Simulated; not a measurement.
# Band gap of Be3N2 (R3m) from density functionals to GW

Aim: the gap of Be3N2 (R3m) at several levels of theory on one structure, with the time that each takes.

Calculated with an electronic-structure code; density functionals, hybrids and G0W0, plane waves, PAW.

### 1. The starting structure

It takes space group R3m (No. 160, trigonal). Conventional cell: a = 2.840 Å, b = 2.840 Å, c = 14.599 Å, α = 90.00°, β = 90.00°, γ = 120.00°. Nearest to Be lie 3 N at 1.65 Å. Nearest to Be lie 4 N at 1.66 to 1.84 Å. Be has 4 N at 1.68 to 1.78 Å nearest. Nearest to N lie 5 Be at 1.65 to 1.68 Å. Nearest to N lie 6 Be at 1.78 to 1.84 Å. Farther neighbours and most contacts between anions are not listed.

As a file:

```cif
data_structure
_symmetry_space_group_name_H-M 'P 1'
_symmetry_Int_Tables_number 1
_cell_length_a 5.1350
_cell_length_b 5.1350
_cell_length_c 5.1350
_cell_angle_alpha 32.103
_cell_angle_beta 32.103
_cell_angle_gamma 32.103
_cell_volume 33.98
loop_
_atom_site_label
_atom_site_type_symbol
_atom_site_fract_x
_atom_site_fract_y
_atom_site_fract_z
_atom_site_occupancy
Be1 Be 0.85900 0.85900 0.85900 1
Be2 Be 0.31769 0.31769 0.31769 1
Be3 Be 0.08881 0.08881 0.08881 1
N4 N 0.20416 0.20416 0.20416 1
N5 N 0.70843 0.70843 0.70843 1
```

The cell and positions are those that the Materials Project relaxed with its own functionals (PBE, PBE+U or r2SCAN), kept fixed.

The logs state that the PAW files were generated under PBE.

### 2. LDA on the 10×10×10 mesh

Levels along a band path and on the mesh show where this functional puts the band edges.

This step: DFT, LDA, plane waves, PAW; PAW set soft_1.

Contents of input.yaml:

```yaml
crystal:
  lattice:
    - [1.4198050555, 0.819724831, 4.8662156628]
    - [-1.4198050555, 0.819724831, 4.8662156628]
    - [0.0, -1.639449662, 4.8662156628]
  atoms:
    - { symbol: Be, position: [0.85900108, 0.85900108, 0.85900108] }
    - { symbol: Be, position: [0.31769456, 0.31769456, 0.31769456] }
    - { symbol: Be, position: [0.08880677, 0.08880677, 0.08880677] }
    - { symbol: "N", position: [0.20416268, 0.20416268, 0.20416268] }
    - { symbol: "N", position: [0.70843491, 0.70843491, 0.70843491] }
kpoints:
  mp_grid: { grid: [10, 10, 10] }
  band_path:
    path:
      - [[0.0, 0.0, 0.0], [-0.5, -0.5, -0.5], [-0.5, -0.1855841, -0.8144159]]
      - [[-0.1855841, 0.1855841, -0.5], [0.0, 0.0, -0.5], [0.0, 0.0, 0.0], [0.0, 0.34279205, -0.34279205]]
      - [[-0.34279205, 0.0, -0.65720795], [-0.5, 0.0, -0.5], [0.0, 0.0, 0.0]]
    npoints: 10
hamiltonian:
  xc: lda
  pseudopotentials: { kind: paw, paw: { folder: soft_1 }, xc_functional: pbe }
scf:
  occupations: { method: fermi_dirac, width: 0.02 }
  n_extra_bands: 5
output:
  eigenvalues: true
  forces: true
  stress: true
  write_density: true
  write_potential: true
  elf: true
  volumetric_format: npy
```

On the command line:

```
> dft run input.yaml --threads 2 --pin off --max-ram 73728MiB --backend cuda --events-out ev --progress --plain --runs-dir out --devices 1 --max-vram 13GiB
```

Numbers of over 12 decimals in the logs are rounded to 6 here.

The log of the run:

```text
basis.fft_grid_basis auto: the FFT boxes are laid along the combinations [[1, -1, 0], [0, 1, 0], [0, -1, 1]] of the cell's own vectors, 2.840, 5.135 and 2.840 Å long. The dense box has 20×36×20 points. Along the cell's own vectors, as sized, it would have 36×36×36, 3.24 times as many. Of the 6 symmetry operations that the crystal satisfies within crystal.symmetry.tolerance (time reversal apart; of a slab, those that  [...]
scf.n_extra_bands = 5 over 8 filled bands (N_el = 16.0): the run solves 13 bands
GPUs: using 1 of 1 available (devices: 1).
Engine: dft, x86_64-unknown-linux-gnu
Pseudopotentials: kind: paw
Pseudopotential: Be, paw, valence charge 2, recommended cutoff 420 eV (normal), soft_1/Be.paw
Pseudopotential: N, paw, valence charge 5, recommended cutoff 420 eV (normal), soft_1/N.paw
Functional definition: SPW92
  exchange = slater_x
  correlation = pw_c
device memory: the entry about to start is reckoned to put 1.2 GiB on a device that reports 71.2 GiB free (of which the cap on the GPU budget leaves the run 13.0 GiB)
GPU FFT provider: cuFFT
GPU libraries: cuBLAS 13.8.2, cuFFT 12.4.0, cuSOLVER 12.3.4
Crystal: 5 atoms, lattice volume = 33.981 Å³
Basis set: ecut = 420 eV, 671 PW (Γ), FFT grids on a1−a2, a2, −a2+a3
Bands: 13, of which v1, the nominal top of the filled ones, is band 8 counted from 1 (7 counted from 0)
Symmetry: 6 space group operations
Space group: R3m (ITA 160), of the structure as read, at distance tolerance 3.2e-5 Å
k-points: 116 of 1000 (time reversal used)
Non-local potential: Be, projectors of the file, l = 0: 2, l = 1: 2, l = 2: 1
Non-local potential: N, projectors of the file, l = 0: 2, l = 1: 2, l = 2: 1
PAW form: soft (Blöchl's): semilocal exchange-correlation on the pseudo side does not see the compensation charge
PAW frozen core: Be, regenerated for the run's functional, and the local potential with it (the file was generated under x = pbe(κ = 0.804, μ = 0.219515), c = pbe(β = 0.066725))
PAW frozen core: N, regenerated for the run's functional, and the local potential with it (the file was generated under x = pbe(κ = 0.804, μ = 0.219515), c = pbe(β = 0.066725))
PAW one-centre angular grid: Be, 110 points (default); XC on 64 Gauss nodes
PAW one-centre angular grid: N, 110 points (default); XC on 64 Gauss nodes
Initial density: superposition of atomic densities (chi_scale 0.1, normalization cell, long waves kept (reshape's long-wave potential 0.01 eV rms))
Initial wavefunctions: pseudopotential atomic-orbital guess
GPU buffer pool allocated for 14400 grid points (all kernels)
GPU transforms: local potential and band sums: pruned to the plane-wave sphere, on 20×36×20
Functional: x = slater, c = lda
SCF iter   1: F=—  HF=-1020.105226 eV  |F-HF|=—  |Δ(HF+E_count)|=         —  Δρ=1.20e-1  dr2=5.70e0  ethr=3.10e-3  ⟨swp⟩=6.1  Hψ=9169  notcnv=0
preconditioner: auto → none  [insulator: Δε(μ)=4.431 eV  Ē_g=15.782 eV  σ=0.020 eV  W_gap=1.00  n_scr=2 (ndim 8)  ℏωp=25.5 eV  f_vac=0.000  D(μ)=0.00/eV (n_scr^D=0)  ε∞_Penn≈3.6]
SCF iter   2: F=—  HF=-1018.337313 eV  |F-HF|=—  |Δ(HF+E_count)|=    1.77e0  Δρ=3.38e-2  dr2=2.56e-1  ethr=3.10e-3  ⟨swp⟩=2.4  Hψ=3868  notcnv=0  defer=116
SCF iter   3: F=—  HF=-1018.280204 eV  |F-HF|=—  |Δ(HF+E_count)|=   5.71e-2  Δρ=1.23e-2  dr2=3.21e-2  ethr=1.60e-3  ⟨swp⟩=1.2  Hψ=2456  notcnv=0  defer=115
SCF iter   4: F=—  HF=-1018.275018 eV  |F-HF|=—  |Δ(HF+E_count)|=   5.19e-3  Δρ=1.07e-3  dr2=1.12e-3  ethr=2.01e-4  ⟨swp⟩=3.0  Hψ=2478  notcnv=0  defer=116
SCF iter   5: F=—  HF=-1018.274703 eV  |F-HF|=—  |Δ(HF+E_count)|=   3.15e-4  Δρ=3.53e-4  dr2=4.58e-5  ethr=7.03e-6  ⟨swp⟩=2.1  Hψ=2469  notcnv=0  defer=116
SCF iter   6: F=—  HF=-1018.274681 eV  |F-HF|=—  |Δ(HF+E_count)|=   2.24e-5  Δρ=9.22e-5  dr2=1.53e-6  ethr=2.86e-7  ⟨swp⟩=2.3  Hψ=2089  notcnv=0  defer=116
SCF iter   7: F=-1018.274681 eV  HF=-1018.274681 eV  |F-HF|=6.90e-9  |Δ(HF+E_count)|=   2.58e-7  Δρ=1.54e-5  dr2=3.31e-8  ethr=6.25e-10  ⟨swp⟩=13.2  Hψ=11226  notcnv=0
SCF 1 converged in 7 iterations: F = -1018.274681 eV  dr2 = 3.31e-8
[...]
device memory: the entry about to start is reckoned to put 0.8 GiB on a device that reports 70.8 GiB free (of which the cap on the GPU budget leaves the run 13.0 GiB)
NSCF: frozen V_eff on 73 k-points, pencils in batches of 32, up to order 60
SCF converged after 7 iterations
Free energy (F): -1018.274681 eV
Harris-Foulkes:  -1018.274681 eV  (|F-HF|=6.90e-9)
Internal energy: -1018.274681 eV  (E = F + TS)
E sigma→0 (E₀):  -1018.274681 eV
Fermi energy:    9.069606 eV
--- Per-component energies (eV) ---
  E_band       = 25.242604
  E_kinetic    = 328.377011
  E_local      = -382.542433  (includes V_loc(G=0)·N_el)
  E_nonlocal   = 84.312336
  E_hartree    = 129.203885
  E_xc         = -180.532582
  E_vxc        = -215.094218  (∫ρ·V_xc dr)
  E_paw        = -402.142647  (= ΣΔE_a)
  E_vpaw       = -48.221298  (= ΣTr[D̂ρ^β])
  E_aug_tail   = 0.001668  (compensation charges beyond the density's cutoff)
  E_ewald      = -595.202868
  E_core_change = 0.250949  (= ΣΔE_core)
  E_smearing   = -0.000000  (= −TS)
  E_closure    = -0.000000  (closes the sum)
  Σ components = -1018.274681   (vs F -1018.274681, Δ=0.00e0)
--- Forces (eV/Å), atoms counted from 1 ---
  atom   1  Be     0.00000000    -0.00000000     0.01245497
  atom   2  Be     0.00000000     0.00000000    -0.04420924
  atom   3  Be     0.00000000     0.00000000     0.04386887
  atom   4  N      0.00000000    -0.00000000    -0.04585367
  atom   5  N      0.00000000     0.00000000     0.03374851
  max |Σ_I F_I| component: 9.44e-6 eV/Å
--- Stress (GPa, compression-positive) ---
       -7.503171       0.000000       0.000000
        0.000000      -7.503171      -0.000000
        0.000000      -0.000000      -7.552858
  P = ⅓ Tr σ = -7.5197 GPa (-75.197 kbar)
--- Band table (eV; the first three rows and the last of 116) ---
  k-point 0: bands = [... 4 lower, 6.5143, 7.2654, 7.7181, 7.7181, 13.8227, 15.4859, 15.8758, 15.8758, ... 1 higher]
  k-point 1: bands = [... 4 lower, 6.2887, 7.0337, 7.2222, 7.4547, 14.1969, 15.5155, 16.0763, 16.3427, ... 1 higher]
  k-point 2: bands = [... 4 lower, 5.6519, 5.7666, 6.8518, 6.9082, 14.6427, 15.0838, 16.9639, 17.4220, ... 1 higher]
  k-point 115: bands = [... 4 lower, 6.7337, 6.7337, 7.3745, 7.3745, 14.6998, 16.5010, 16.6383, 16.6383, ... 1 higher]
```

The job ended after 8.5 s (1 × NVIDIA H100 80GB HBM3 (shared by 6 runs) with 2 threads of AMD EPYC 7R13 (Zen 3), shared host; peak memory 0.96 GiB).

Reading the cycles: dr2 is the Hartree energy of the density residual (eV), the measure of convergence; HF is the Harris–Foulkes estimate of the energy, which meets the free energy F at convergence.

Numbers from this step:

| Quantity | Value |
| --- | --- |
| pressure | -7.520 GPa |
| filled bands | 8 |
| gap | 2.703 eV |
| valence top at | Γ |
| conduction bottom at | F |
| least direct gap | 3.766 eV |

Over mesh and path the gap is 2.703 eV, from k = Γ to k = (-0.500, 0.000, -0.500). The least direct gap found is 3.766 eV, at k = (-0.500, 0.000, -0.500). The pressure in this cell is -8 GPa; the cell is kept.

### 3. r2SCAN on the 10×10×10 mesh

r2SCAN is a meta-GGA: it depends on the kinetic-energy density as well as on the density and its gradient.

This step: DFT, r2SCAN, plane waves, PAW; PAW set soft_1.

Contents of input.yaml:

```yaml
crystal:
  lattice:
    - [1.4198050555, 0.819724831, 4.8662156628]
    - [-1.4198050555, 0.819724831, 4.8662156628]
    - [0.0, -1.639449662, 4.8662156628]
  atoms:
    - { symbol: Be, position: [0.85900108, 0.85900108, 0.85900108] }
    - { symbol: Be, position: [0.31769456, 0.31769456, 0.31769456] }
    - { symbol: Be, position: [0.08880677, 0.08880677, 0.08880677] }
    - { symbol: "N", position: [0.20416268, 0.20416268, 0.20416268] }
    - { symbol: "N", position: [0.70843491, 0.70843491, 0.70843491] }
kpoints:
  mp_grid: { grid: [10, 10, 10] }
  band_path:
    path:
      - [0.0, 0.0, 0.0]
      - [-0.5, -0.5, -0.5]
      - [-0.5, -0.1855841, -0.8144159]
      - [-0.1855841, 0.1855841, -0.5]
      - [0.0, 0.0, -0.5]
      - [0.0, 0.34279205, -0.34279205]
      - [-0.34279205, 0.0, -0.65720795]
      - [-0.5, 0.0, -0.5]
    npoints: 1
hamiltonian:
  xc: r2scan
  pseudopotentials: { kind: paw, paw: { folder: soft_1 } }
scf:
  occupations: { method: fixed }
  n_extra_bands: 5
output:
  eigenvalues: true
  forces: true
  stress: true
```

The log of the run:

```text
[...]
GPUs: using 1 of 1 available (devices: 1).
[...]
GPU FFT provider: cuFFT
GPU libraries: cuBLAS 13.8.2, cuFFT 12.4.0, cuSOLVER 12.3.4
Crystal: 5 atoms, lattice volume = 33.981 Å³
Basis set: ecut = 500 eV, 845 PW (Γ), FFT grids on a1−a3, a2−a3, a3, exchange–correlation on 96×96×160 points (64 copies of the dense FFT grid, shifted against one another)
Bands: 13, of which v1, the nominal top of the filled ones, is band 8 counted from 1 (7 counted from 0)
Symmetry: 6 space group operations
[...]
k-points: 116 of 1000 (time reversal used)
[...]
GPU buffer pool allocated for 23040 grid points (all kernels)
[...]
SCF iter   1: F=—  HF=-1056.384366 eV  |F-HF|=—  |Δ(HF+E_count)|=         —  Δρ=1.22e-1  dr2=5.91e0  dr2_τ=9.46e-1  ethr=3.10e-3  ⟨swp⟩=5.3  Hψ=8275  notcnv=0  defer=342
[...]
--- Forces (eV/Å), atoms counted from 1 ---
  atom   1  Be     0.00000000    -0.00000000     0.02104239
  atom   2  Be     0.00000000     0.00000000    -0.04419681
  atom   3  Be     0.00000000     0.00000000     0.03227694
  atom   4  N      0.00000000    -0.00000000    -0.01208056
  atom   5  N      0.00000000     0.00000000     0.00298852
  max |Σ_I F_I| component: 3.05e-5 eV/Å
--- Stress (GPa, compression-positive) ---
       -1.192586       0.000000       0.000000
        0.000000      -1.192586       0.000000
        0.000000       0.000000      -0.964867
  P = ⅓ Tr σ = -1.1167 GPa (-11.167 kbar)
--- Band table (eV; the first three rows and the last of 116) ---
  k-point 0: bands = [... 4 lower, 6.5768, 7.3214, 7.7757, 7.7757, 14.5085, 16.3841, 17.0006, 17.0006, ... 1 higher]
  k-point 1: bands = [... 4 lower, 6.3518, 7.0701, 7.2767, 7.5128, 14.9267, 16.5327, 17.0843, 17.4939, ... 1 higher]
  k-point 2: bands = [... 4 lower, 5.6391, 5.8268, 6.9062, 6.9608, 15.4882, 16.0280, 18.0432, 18.6451, ... 1 higher]
  k-point 115: bands = [... 4 lower, 6.8074, 6.8074, 7.4296, 7.4296, 15.4916, 17.4640, 17.8015, 17.8015, ... 1 higher]
[key lines of the parts left out:]
SCF converged after 9 iterations
Free energy (F): -1055.473869 eV
Fermi energy:    7.775664 eV
```

The job ended after 5.6 s (1 × NVIDIA H100 80GB HBM3 (shared by 6 runs) with 2 threads; peak memory 0.96 GiB).

This step gave:

| Quantity | Value |
| --- | --- |
| pressure | -1.117 GPa |
| gap | 3.413 eV |
| valence top at | Γ |
| conduction bottom at | F |
| least direct gap | 4.487 eV |

Over mesh and listed points the gap is 3.413 eV, from k = Γ to k = (-0.500, 0.000, -0.500). The least direct gap found is 4.487 eV, at k = (-0.500, 0.000, -0.500). r2SCAN against LDA: 3.413 − 2.703 = +0.710 eV. The runs also differ in plane-wave cutoff (420 eV and 500 eV), so how much of this comes from the functional alone is not known.

### 4. HSE06 on the 6×6×6 mesh

HSE06 mixes in a quarter of exact exchange at short range.

This step: DFT, HSE06, plane waves, PAW; PAW set soft_1.

Edit input.yaml of step 3 so:

```diff
@@ -12,3 +12,3 @@
 kpoints:
-  mp_grid: { grid: [10, 10, 10] }
+  mp_grid: { grid: [6, 6, 6] }
   band_path:
@@ -25,3 +25,3 @@
 hamiltonian:
-  xc: r2scan
+  xc: hse06
   pseudopotentials: { kind: paw, paw: { folder: soft_1 } }
@@ -32,3 +32 @@
   eigenvalues: true
-  forces: true
-  stress: true
```

The log of the run:

```text
[...]
GPUs: using 1 of 1 available (devices: 1).
[...]
davidson cushion auto → on  (no smearing: the cushion is to keep the highest requested band from converging to the state above it; pin scf.eigensolver.cushion to override)
[...]
GPU FFT provider: cuFFT
GPU libraries: cuBLAS 13.8.2, cuFFT 12.4.0, cuSOLVER 12.3.4
Crystal: 5 atoms, lattice volume = 33.981 Å³
Basis set: ecut = 420 eV, 671 PW (Γ), FFT grids on a1−a3, a2−a3, a3
[...]
Fermi energy:    7.078813 eV
[...]
--- Band table (eV; the first three rows and the last of 32) ---
  k-point 0: bands = [... 4 lower, 5.8487, 6.6513, 7.0788, 7.0788, 14.6048, 16.4828, 17.0338, 17.0338, ... 1 higher]
  k-point 1: bands = [... 4 lower, 5.2677, 5.3587, 6.3833, 6.4052, 15.4754, 16.2099, 17.8640, 18.2899, ... 1 higher]
  k-point 2: bands = [... 4 lower, 2.7308, 4.3322, 5.2706, 5.4043, 14.6931, 15.8552, 18.6971, 18.9748, ... 1 higher]
  k-point 31: bands = [... 4 lower, 6.1151, 6.1151, 6.6918, 6.6918, 15.6358, 17.5879, 17.8457, 17.8457, ... 1 higher]
[key lines of the parts left out:]
Free energy (F): -1051.773619 eV
```

It took 18 s on 1 × NVIDIA H100 80GB HBM3 (shared by 6 runs) with 2 threads; peak memory 1.5 GiB.

This step gave:

```
gap                     : 4.019 eV
valence top at          : Γ
conduction bottom at    : F
least direct gap        : 5.110 eV
exact-exchange fraction : 0.25
```

Over mesh and listed points the gap is 4.019 eV, from k = Γ to k = (-0.500, 0.000, -0.500). The least direct gap found is 5.110 eV, at k = (-0.500, 0.000, -0.500). HSE06 against LDA: 4.019 − 2.703 = +1.316 eV. The runs also differ in mesh (10×10×10 and 6×6×6), so how much of this comes from the functional alone is not known.

### 5. PBE0 on the 6×6×6 mesh

PBE0 mixes in a quarter of exact exchange at all distances.

This step: DFT, PBE0, plane waves, PAW; PAW set soft_1.

Edit input.yaml of step 4 so:

```diff
@@ -25,3 +25,3 @@
 hamiltonian:
-  xc: hse06
+  xc: pbe0
   pseudopotentials: { kind: paw, paw: { folder: soft_1 } }
```

The log of the run:

```text
[...]
GPUs: using 1 of 1 available (devices: 1).
[...]
GPU FFT provider: cuFFT
GPU libraries: cuBLAS 13.8.2, cuFFT 12.4.0, cuSOLVER 12.3.4
Crystal: 5 atoms, lattice volume = 33.981 Å³
Basis set: ecut = 420 eV, 671 PW (Γ), FFT grids on a1−a3, a2−a3, a3
Bands: 13, of which v1, the nominal top of the filled ones, is band 8 counted from 1 (7 counted from 0)
Symmetry: 6 space group operations
[...]
k-points: 32 of 216 (time reversal used)
[...]
Fermi energy:    6.695876 eV
[...]
--- Band table (eV; the first three rows and the last of 32) ---
  k-point 0: bands = [... 4 lower, 5.4614, 6.2707, 6.6959, 6.6959, 14.9700, 16.8630, 17.4212, 17.4212, ... 1 higher]
  k-point 1: bands = [... 4 lower, 4.8779, 4.9604, 5.9942, 6.0205, 15.8506, 16.5929, 18.2544, 18.6849, ... 1 higher]
  k-point 2: bands = [... 4 lower, 2.3162, 3.9392, 4.8737, 5.0109, 15.0708, 16.2401, 19.0900, 19.3695, ... 1 higher]
  k-point 31: bands = [... 4 lower, 5.7310, 5.7310, 6.3019, 6.3019, 16.0158, 17.9752, 18.2373, 18.2373, ... 1 higher]
[key lines of the parts left out:]
Free energy (F): -1052.020784 eV
```

Run time: 12 s. Hardware: 1 × NVIDIA H100 80GB HBM3 (shared by 6 runs) with 2 threads; peak memory 1.5 GiB; 16 s of CPU time.

Numbers from this step:

```yaml
gap: 4.756 eV
valence_top_at: Γ
conduction_bottom_at: F
least_direct_gap: 5.848 eV
exact_exchange_fraction: 0.25
```

Over mesh and listed points the gap is 4.756 eV, from k = Γ to k = (-0.500, 0.000, -0.500). The least direct gap found is 5.848 eV, at k = (-0.500, 0.000, -0.500). PBE0 against HSE06: 4.756 − 4.019 = +0.737 eV, with the same mesh, files and cutoff, and both edges at the same k points.

(Continued in part 2 of 2.)

[Paths, hosts, dates, memory and timing lines, banners, echoed tables and standing remarks are left out of the program output.]

[Logs are printed without paths, hosts, clocks, repeated set-up lines and the standing remarks that a program may print on its own settings, such as how far it seeks lower states.]

[Runs of the session that timed out or met a known fault of the program may be left out.]

[Cells called generated may have been cut or substituted from an entry of the Crystallography Open Database or the Materials Project.]

[Hosts, paths, dates, database ids (printed as entryN), source tags and the programs' standing remarks are cut or masked in the printed files.]

[Where an RPA ε∞ is given, it is that of the G0W0 mesh and is not shown converged in it. Names of k-points follow the symmetry that the program found, which can be lower than the space group named. Band edges on a path are those of the sampled points; other points can move an edge, and change direct to indirect where valleys lie close.]

[Hybrid gaps are those of their k-mesh and are not shown converged in it.]
